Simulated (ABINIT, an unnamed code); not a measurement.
# Quasiparticle gap of CdCl2 (P-4m2) in ABINIT, part 2 of 3

Aim: the G0W0 gap of CdCl2 (P-4m2) on LDA, step by step.

ABINIT 10.8.3; LDA and many-body steps on it, plane waves. Known limits of the many-body steps: not at the basis limit; d shell near the gap, gap tends to lie low; no spin-orbit coupling; coarse k mesh.

So far. Step 2 (Ground state): The gap is direct, at Γ.

## 3. Bands along the symmetry lines

Level of this step: DFT, LDA, plane waves, norm-conserving pseudopotentials (ABINIT).

Levels along a band path, at the cheap level, show where the edges lie and whether the meshes to come will hold them.

Contents of run.abi:

```
acell 3*1.0 Angstrom
rprim 
  4.077075690000 0.000000000000 0.000000000000
  0.000000000000 4.077075690000 0.000000000000
  0.000000000000 0.000000000000 5.346555530000
ntypat 2
znucl 48 17
natom 3
typat 1 2 2
xred 
  0.500000000000 0.500000000000 0.500000000000
  0.000000000000 0.500000000000 0.231148640000
  0.500000000000 0.000000000000 0.768851360000
pp_dirpath "pseudos"
pseudos "Cd.upf, Cl.upf"
ecut 47
iscf -2
irdden 1
kptopt 0
nkpt 75
kpt 
  0.00000000 0.00000000 0.00000000
  0.00000000 0.06250000 0.00000000
  0.00000000 0.12500000 0.00000000
  0.00000000 0.18750000 0.00000000
  0.00000000 0.25000000 0.00000000
  0.00000000 0.31250000 0.00000000
  0.00000000 0.37500000 0.00000000
  0.00000000 0.43750000 0.00000000
  0.00000000 0.50000000 0.00000000
  0.06250000 0.50000000 0.00000000
  0.12500000 0.50000000 0.00000000
  0.18750000 0.50000000 0.00000000
  0.25000000 0.50000000 0.00000000
  0.31250000 0.50000000 0.00000000
  0.37500000 0.50000000 0.00000000
  0.43750000 0.50000000 0.00000000
  0.50000000 0.50000000 0.00000000
  0.43750000 0.43750000 0.00000000
  0.37500000 0.37500000 0.00000000
  0.31250000 0.31250000 0.00000000
  0.25000000 0.25000000 0.00000000
  0.18750000 0.18750000 0.00000000
  0.12500000 0.12500000 0.00000000
  0.06250000 0.06250000 0.00000000
  0.00000000 0.00000000 0.00000000
  0.00000000 0.00000000 0.06250000
  0.00000000 0.00000000 0.12500000
  0.00000000 0.00000000 0.18750000
  0.00000000 0.00000000 0.25000000
  0.00000000 0.00000000 0.31250000
  0.00000000 0.00000000 0.37500000
  0.00000000 0.00000000 0.43750000
  0.00000000 0.00000000 0.50000000
  0.00000000 0.06250000 0.50000000
  0.00000000 0.12500000 0.50000000
  0.00000000 0.18750000 0.50000000
  0.00000000 0.25000000 0.50000000
  0.00000000 0.31250000 0.50000000
  0.00000000 0.37500000 0.50000000
  0.00000000 0.43750000 0.50000000
  0.00000000 0.50000000 0.50000000
  0.06250000 0.50000000 0.50000000
  0.12500000 0.50000000 0.50000000
  0.18750000 0.50000000 0.50000000
  0.25000000 0.50000000 0.50000000
  0.31250000 0.50000000 0.50000000
  0.37500000 0.50000000 0.50000000
  0.43750000 0.50000000 0.50000000
  0.50000000 0.50000000 0.50000000
  0.43750000 0.43750000 0.50000000
  0.37500000 0.37500000 0.50000000
  0.31250000 0.31250000 0.50000000
  0.25000000 0.25000000 0.50000000
  0.18750000 0.18750000 0.50000000
  0.12500000 0.12500000 0.50000000
  0.06250000 0.06250000 0.50000000
  0.00000000 0.00000000 0.50000000
  0.00000000 0.50000000 0.00000000
  0.00000000 0.50000000 0.06250000
  0.00000000 0.50000000 0.12500000
  0.00000000 0.50000000 0.18750000
  0.00000000 0.50000000 0.25000000
  0.00000000 0.50000000 0.31250000
  0.00000000 0.50000000 0.37500000
  0.00000000 0.50000000 0.43750000
  0.00000000 0.50000000 0.50000000
  0.50000000 0.50000000 0.00000000
  0.50000000 0.50000000 0.06250000
  0.50000000 0.50000000 0.12500000
  0.50000000 0.50000000 0.18750000
  0.50000000 0.50000000 0.25000000
  0.50000000 0.50000000 0.31250000
  0.50000000 0.50000000 0.37500000
  0.50000000 0.50000000 0.43750000
  0.50000000 0.50000000 0.50000000
istwfk *1
nband 24
nbdbuf 2
tolwfr 1e-08
nstep 40
prtwf 0
prtvol 0
indata_prefix "in"
outdata_prefix "out"
tmpdata_prefix "tmp"
```

Run with:

```console
$ OMP_NUM_THREADS=1 mpirun -n 4 abinit run.abi > log
```

Numbers of over 12 decimals in the logs are rounded to 6 here.

Log:

```text
.Version 10.8.3 of ABINIT. v10.8.2 released Aug 2026.

 Symmetries : space group P-4 m 2 (#115); Bravais tP (primitive tetrag.)
[... echo of the input left out ...]
== DATASET  1 ==================================================================
-   mpi_nproc: 4, omp_nthreads: 1 (-1 if OMP is not activated)

--- !DatasetInfo
iteration_state: {dtset: 1, }
dimensions: {natom: 3, nkpt: 75, mband: 24, nsppol: 1, nspinor: 1, nspden: 1, mpw: 9276, }
cutoff_energies: {ecut:  47.0, pawecutdg:  -1.0, }
electrons: {nelect:   3.40000000E+01, charge:   0.00000000E+00, occopt:   1.00000000E+00, tsmear:   1.00000000E-02, }

 Real(R)+Recip(G) space primitive vectors, cartesian coordinates (Bohr,Bohr^-1):
 R(1)=  7.7045564  0.0000000  0.0000000  G(1)=  0.1297933  0.0000000  0.0000000
 R(2)=  0.0000000  7.7045564  0.0000000  G(2)=  0.0000000  0.1297933  0.0000000
 R(3)=  0.0000000  0.0000000 10.1035257  G(3)=  0.0000000  0.0000000  0.0989754
 Unit cell volume ucvol=  5.9974720E+02 bohr^3
 Angles (23,13,12)=  9.00000000E+01  9.00000000E+01  9.00000000E+01 degrees

 getcut: wavevector=  0.0000  0.0000  0.0000  ngfft=  48  48  64
         ecut(hartree)=     47.000   => boxcut(ratio)=   2.01874

--- Pseudopotential description ------------------------------------------------
- Cd Generated using ONCVPSP code by D. R. Hamann
- 48.00000  20.00000  180309                  znucl, zion, pspdat
12 -1012 2 -1 1336                            pspcod,pspxc,lmax,lloc,mmax
     nproj     2     2     2
  pspatm : epsatm=   23.37058476
         --- l  ekb(1:nproj) -->
             0   94.865817    3.943170
             1    8.821348    1.309255
             2    2.251838   -0.763126
 pspatm: atomic psp has been read  and splines computed

- Cl Generated using ONCVPSP code by D. R. Hamann
- 17.00000   7.00000  180309                  znucl, zion, pspdat
12 -1012 2 -1 1016                            pspcod,pspxc,lmax,lloc,mmax
     nproj     2     2     2
  pspatm : epsatm=    8.88507506
         --- l  ekb(1:nproj) -->
[...]
pspatm: atomic psp has been read  and splines computed

--------------------------------------------------------------------------------

================================================================================
 prteigrs : about to open file out_EIG
 Non-SCF case, kpt    1 (  0.00000  0.00000  0.00000), residuals and eigenvalues=
  1.58E-09  1.78E-09  2.07E-09  8.46E-09  7.15E-09  9.54E-09  6.23E-09  9.05E-09
  9.03E-09  3.45E-09  2.26E-09  4.25E-09  3.99E-09  8.59E-09  1.81E-09  1.37E-09
  9.02E-09  7.83E-09  4.01E-09  4.85E-09  5.70E-09  4.00E-09  3.22E-08  1.80E-07
 -3.6780E+00 -2.2514E+00 -2.2505E+00 -2.2505E+00 -4.9035E-01 -4.7495E-01
 -2.4296E-01 -2.4296E-01 -2.3437E-01 -2.3127E-01 -2.2602E-01 -9.1284E-02
 -4.8824E-02 -4.8824E-02 -2.9712E-03  5.0863E-04  5.0863E-04  1.0011E-01
[...]
Non-SCF case, kpt    2 (  0.00000  0.06250  0.00000), residuals and eigenvalues=
[...]
Non-SCF case, kpt    3 (  0.00000  0.12500  0.00000), residuals and eigenvalues=
[...]
Non-SCF case, kpt   74 (  0.50000  0.50000  0.43750), residuals and eigenvalues=
[...]
Non-SCF case, kpt   75 (  0.50000  0.50000  0.50000), residuals and eigenvalues=
[...]
-8.0516E-02 -5.2180E-02 -5.2180E-02 -4.0798E-02 -2.5471E-02  2.1790E-01
  2.7062E-01  2.7062E-01  3.6080E-01  3.7373E-01  4.0874E-01  4.0929E-01

--- !ResultsGS
iteration_state: {dtset: 1, }
comment   : Summary of ground state results
lattice_vectors:
- [  7.7045564,   0.0000000,   0.0000000, ]
- [  0.0000000,   7.7045564,   0.0000000, ]
- [  0.0000000,   0.0000000,  10.1035257, ]
lattice_lengths: [   7.70456,    7.70456,   10.10353, ]
lattice_angles: [ 90.000,  90.000,  90.000, ] # degrees, (23, 13, 12)
lattice_volume:   5.9974720E+02
convergence: {deltae:  0.000E+00, res2:  0.000E+00, residm:  9.997E-09, diffor:  0.000E+00, }
etotal    :  -2.08188548E+02
entropy   :   0.00000000E+00
fermie    :   5.08637623E-04
cartesian_stress_tensor: null
pressure_GPa: null
xred      :
- [  5.0000E-01,   5.0000E-01,   5.0000E-01, Cd]
- [  0.0000E+00,   5.0000E-01,   2.3115E-01, Cl]
- [  5.0000E-01,   0.0000E+00,   7.6885E-01, Cl]
cartesian_forces: null
force_length_stats: {min: null, max: null, mean: null, }

 Integrated electronic density in atomic spheres:
 ------------------------------------------------
 Atom  Sphere_radius  Integrated_density
[...]
================================================================================

 ----iterations are completed or convergence reached----

 Mean square residual over all n,k,spin=   54.465E-10; max=  99.970E-10
 reduced coordinates (array xred) for    3 atoms
[...]
0.000000000000      0.500000000000      0.231148640000
       0.500000000000      0.000000000000      0.768851360000

 cartesian coordinates (angstrom) at end:
    1      2.038538     2.038538     2.673278
    2      0.000000     2.038538     1.235849
    3      2.038538     0.000000     4.110706
 length scales=  1.889726125908  1.889726125908  1.889726125908 bohr
              =  1.000000000000  1.000000000000  1.000000000000 angstroms
 prteigrs : about to open file out_EIG
 Eigenvalues (hartree) for nkpt=  75  k points:
 kpt#   1, nband= 24, wtk=  1.00000, kpt=  0.0000  0.0000  0.0000 (reduced coord)
[...]
kpt#   2, nband= 24, wtk=  1.00000, kpt=  0.0000  0.0625  0.0000 (reduced coord)
[...]
kpt#   3, nband= 24, wtk=  1.00000, kpt=  0.0000  0.1250  0.0000 (reduced coord)
[...]
kpt#  74, nband= 24, wtk=  1.00000, kpt=  0.5000  0.5000  0.4375 (reduced coord)
[...]
kpt#  75, nband= 24, wtk=  1.00000, kpt=  0.5000  0.5000  0.5000 (reduced coord)
[...]
-0.22859   -0.22348   -0.22348   -0.12503   -0.08052   -0.05218   -0.05218   -0.04080
  -0.02547    0.21790    0.27062    0.27062    0.36080    0.37373    0.40874    0.40929

== END DATASET(S) ==============================================================
================================================================================

 -outvars: echo values of variables after computation  --------
            nband          24
             nkpt          75
          spgroup         115
 [... the other variables as echoed above ...]

 Calculation completed.
```

This step gave:

```
gap                        : 2.710 eV
k of the valence top       : 0, 0, 0
k of the conduction bottom : 0, 0, 0
least direct gap           : 2.710 eV
```

The gap is 2.710 eV, as in the run before at this level.

Electronic bands along the path, in eV, zero at the top of the highest filled band:

| point | band 14 | band 15 | band 16 | band 17 | band 18 | band 19 | band 20 | band 21 |
| --- | --- | --- | --- | --- | --- | --- | --- | --- |
| Γ | -1.34 | -0.09 | 0.00 | 0.00 | 2.71 | 5.74 | 7.95 | 9.34 |
| halfway | -1.15 | -0.68 | -0.43 | -0.08 | 3.77 | 6.62 | 7.73 | 9.45 |
| X | -1.07 | -1.07 | -0.90 | -0.22 | 4.74 | 7.14 | 7.69 | 9.43 |
| halfway | -1.37 | -1.11 | -1.09 | -0.41 | 5.19 | 6.56 | 7.05 | 9.00 |
| M | -1.30 | -1.20 | -1.20 | -0.45 | 5.42 | 5.99 | 5.99 | 9.16 |
| halfway | -1.53 | -0.87 | -0.64 | -0.33 | 4.52 | 7.14 | 7.27 | 8.94 |
| Γ | -1.34 | -0.09 | 0.00 | 0.00 | 2.71 | 5.74 | 7.95 | 9.34 |
| halfway | -1.22 | -0.49 | -0.14 | -0.14 | 3.39 | 5.80 | 8.25 | 9.41 |
| Z | -1.04 | -0.85 | -0.33 | -0.33 | 4.19 | 5.62 | 8.94 | 9.37 |
| halfway | -0.94 | -0.53 | -0.31 | -0.28 | 4.23 | 6.64 | 7.95 | 9.02 |
| R | -0.84 | -0.42 | -0.27 | -0.22 | 4.03 | 7.10 | 8.27 | 8.58 |
| halfway | -1.79 | -0.80 | -0.67 | -0.40 | 5.13 | 7.49 | 7.70 | 9.14 |
| A | -1.43 | -1.43 | -1.12 | -0.71 | 5.92 | 7.35 | 7.35 | 9.80 |
| halfway | -1.29 | -1.05 | -0.38 | -0.22 | 4.87 | 7.57 | 7.84 | 8.06 |
| Z | -1.04 | -0.85 | -0.33 | -0.33 | 4.19 | 5.62 | 8.94 | 9.37 |
| jump to X | -1.07 | -1.07 | -0.90 | -0.22 | 4.74 | 7.14 | 7.69 | 9.43 |
| halfway | -0.87 | -0.73 | -0.56 | -0.22 | 4.37 | 7.15 | 7.96 | 8.94 |
| R | -0.84 | -0.42 | -0.27 | -0.22 | 4.03 | 7.10 | 8.27 | 8.58 |
| jump to M | -1.30 | -1.20 | -1.20 | -0.45 | 5.42 | 5.99 | 5.99 | 9.16 |
| halfway | -1.32 | -1.32 | -1.23 | -0.56 | 5.67 | 6.57 | 6.57 | 9.43 |
| A | -1.43 | -1.43 | -1.12 | -0.71 | 5.92 | 7.35 | 7.35 | 9.80 |

## 4. Empty states on the mesh, 2×2×2 mesh, 66 bands

The sums over transitions need many empty states on a uniform mesh; this step solves for them.

Contents of run.abi:

```
acell 3*1.0 Angstrom
rprim 
  4.077075690000 0.000000000000 0.000000000000
  0.000000000000 4.077075690000 0.000000000000
  0.000000000000 0.000000000000 5.346555530000
ntypat 2
znucl 48 17
natom 3
typat 1 2 2
xred 
  0.500000000000 0.500000000000 0.500000000000
  0.000000000000 0.500000000000 0.231148640000
  0.500000000000 0.000000000000 0.768851360000
pp_dirpath "pseudos"
pseudos "Cd.upf, Cl.upf"
ecut 47
ngkpt 2 2 2
nshiftk 1
shiftk 0 0 0
kptopt 1
chksymbreak 0
iscf -2
irdden 1
istwfk *1
nband 66
nbdbuf 6
tolwfr 1e-09
nstep 60
prtvol 0
indata_prefix "in"
outdata_prefix "out"
tmpdata_prefix "tmp"
```

Log:

```text
.Version 10.8.3 of ABINIT. v10.8.2 released Aug 2026.

 Symmetries : space group P-4 m 2 (#115); Bravais tP (primitive tetrag.)
[... echo of the input left out ...]
== DATASET  1 ==================================================================
-   mpi_nproc: 4, omp_nthreads: 1 (-1 if OMP is not activated)

--- !DatasetInfo
iteration_state: {dtset: 1, }
dimensions: {natom: 3, nkpt: 6, mband: 66, nsppol: 1, nspinor: 1, nspden: 1, mpw: 9248, }
cutoff_energies: {ecut:  47.0, pawecutdg:  -1.0, }
electrons: {nelect:   3.40000000E+01, charge:   0.00000000E+00, occopt:   1.00000000E+00, tsmear:   1.00000000E-02, }

 Real(R)+Recip(G) space primitive vectors, cartesian coordinates (Bohr,Bohr^-1):
 R(1)=  7.7045564  0.0000000  0.0000000  G(1)=  0.1297933  0.0000000  0.0000000
 R(2)=  0.0000000  7.7045564  0.0000000  G(2)=  0.0000000  0.1297933  0.0000000
 R(3)=  0.0000000  0.0000000 10.1035257  G(3)=  0.0000000  0.0000000  0.0989754
 Unit cell volume ucvol=  5.9974720E+02 bohr^3
 Angles (23,13,12)=  9.00000000E+01  9.00000000E+01  9.00000000E+01 degrees

 getcut: wavevector=  0.0000  0.0000  0.0000  ngfft=  48  48  64
         ecut(hartree)=     47.000   => boxcut(ratio)=   2.01874

--- Pseudopotential description ------------------------------------------------
- Cd Generated using ONCVPSP code by D. R. Hamann
- 48.00000  20.00000  180309                  znucl, zion, pspdat
12 -1012 2 -1 1336                            pspcod,pspxc,lmax,lloc,mmax
     nproj     2     2     2
  pspatm : epsatm=   23.37058476
         --- l  ekb(1:nproj) -->
             0   94.865817    3.943170
             1    8.821348    1.309255
             2    2.251838   -0.763126
 pspatm: atomic psp has been read  and splines computed

- Cl Generated using ONCVPSP code by D. R. Hamann
- 17.00000   7.00000  180309                  znucl, zion, pspdat
12 -1012 2 -1 1016                            pspcod,pspxc,lmax,lloc,mmax
     nproj     2     2     2
  pspatm : epsatm=    8.88507506
         --- l  ekb(1:nproj) -->
[...]
pspatm: atomic psp has been read  and splines computed

--------------------------------------------------------------------------------

================================================================================
 prteigrs : about to open file out_EIG
 Non-SCF case, kpt    1 (  0.00000  0.00000  0.00000), residuals and eigenvalues=
  5.25E-10  2.00E-10  1.77E-10  4.00E-10  9.60E-10  1.39E-10  5.03E-11  4.50E-10
  4.61E-10  5.27E-10  9.19E-10  7.42E-10  1.58E-10  5.02E-10  7.08E-10  3.41E-10
  4.80E-10  2.87E-10  1.71E-10  1.93E-10  2.74E-10  3.94E-10  6.36E-10  3.56E-10
[...]
2.84E-04  5.73E-04
 -3.6780E+00 -2.2514E+00 -2.2505E+00 -2.2505E+00 -4.9035E-01 -4.7495E-01
 -2.4296E-01 -2.4296E-01 -2.3437E-01 -2.3127E-01 -2.2602E-01 -9.1284E-02
 -4.8824E-02 -4.8824E-02 -2.9712E-03  5.0863E-04  5.0863E-04  1.0011E-01
[...]
1.1201E+00  1.1201E+00  1.1326E+00  1.1922E+00  1.2027E+00  1.2248E+00
  1.2248E+00  1.3181E+00  1.3193E+00  1.3428E+00  1.3429E+00  1.4254E+00
 prteigrs : prtvol=0 or 1, do not print more k-points.

--- !ResultsGS
iteration_state: {dtset: 1, }
comment   : Summary of ground state results
lattice_vectors:
- [  7.7045564,   0.0000000,   0.0000000, ]
- [  0.0000000,   7.7045564,   0.0000000, ]
- [  0.0000000,   0.0000000,  10.1035257, ]
lattice_lengths: [   7.70456,    7.70456,   10.10353, ]
lattice_angles: [ 90.000,  90.000,  90.000, ] # degrees, (23, 13, 12)
lattice_volume:   5.9974720E+02
convergence: {deltae:  0.000E+00, res2:  0.000E+00, residm:  9.957E-10, diffor:  0.000E+00, }
etotal    :  -2.08188548E+02
entropy   :   0.00000000E+00
fermie    :   5.08637623E-04
cartesian_stress_tensor: null
pressure_GPa: null
xred      :
- [  5.0000E-01,   5.0000E-01,   5.0000E-01, Cd]
- [  0.0000E+00,   5.0000E-01,   2.3115E-01, Cl]
- [  5.0000E-01,   0.0000E+00,   7.6885E-01, Cl]
cartesian_forces: null
force_length_stats: {min: null, max: null, mean: null, }

 Integrated electronic density in atomic spheres:
 ------------------------------------------------
 Atom  Sphere_radius  Integrated_density
[...]
================================================================================

 ----iterations are completed or convergence reached----

 Mean square residual over all n,k,spin=   48.129E-11; max=  99.572E-11
 reduced coordinates (array xred) for    3 atoms
[...]
0.000000000000      0.500000000000      0.231148640000
       0.500000000000      0.000000000000      0.768851360000

 cartesian coordinates (angstrom) at end:
    1      2.038538     2.038538     2.673278
    2      0.000000     2.038538     1.235849
    3      2.038538     0.000000     4.110706
 length scales=  1.889726125908  1.889726125908  1.889726125908 bohr
              =  1.000000000000  1.000000000000  1.000000000000 angstroms
 prteigrs : about to open file out_EIG
 Eigenvalues (hartree) for nkpt=   6  k points:
 kpt#   1, nband= 66, wtk=  0.12500, kpt=  0.0000  0.0000  0.0000 (reduced coord)
[...]
1.01652    1.01652    1.01738    1.08926    1.09628    1.11460    1.12012    1.12012
   1.13260    1.19220    1.20274    1.22483    1.22483    1.31812    1.31933    1.34284
   1.34287    1.42541
 prteigrs : prtvol=0 or 1, do not print more k-points.

== END DATASET(S) ==============================================================
================================================================================

 -outvars: echo values of variables after computation  --------
            nband          66
             nkpt           6
          spgroup         115
 [... the other variables as echoed above ...]

 Calculation completed.
```

Numbers from this step:

| Property | Result |
| --- | --- |
| gap | 2.710 eV |
| k of the valence top | 0, 0, 0 |
| k of the conduction bottom | 0, 0, 0 |
| least direct gap | 2.710 eV |
| k points computed | 6 |
| lowest point of the top converged band, above the valence top | 33.00 eV |

On this mesh the gap is 2.710 eV.

(Continued in part 3 of 3.)

[Paths, hosts, dates, memory and timing lines, banners, echoed tables and standing remarks are left out of the program output.]

[Logs are printed without paths, hosts, clocks, repeated set-up lines and the standing remarks that a program may print on its own settings, such as how far it seeks lower states.]

[Runs of the session that timed out or met a known fault of the program may be left out.]

[Hosts, paths, dates, database ids (printed as entryN), source tags and the programs' standing remarks are cut or masked in the printed files.]

[G0W0 gaps are taken among the corrected bands and points alone; a level outside them can change the order at an edge.]

[Where the unnamed code stands beside ABINIT at settings called matched, ABINIT's density can come from a denser mesh and the files from another edition; pairs whose starting gaps differed by over 0.03 eV were left out, so agreement reads better than it is.]
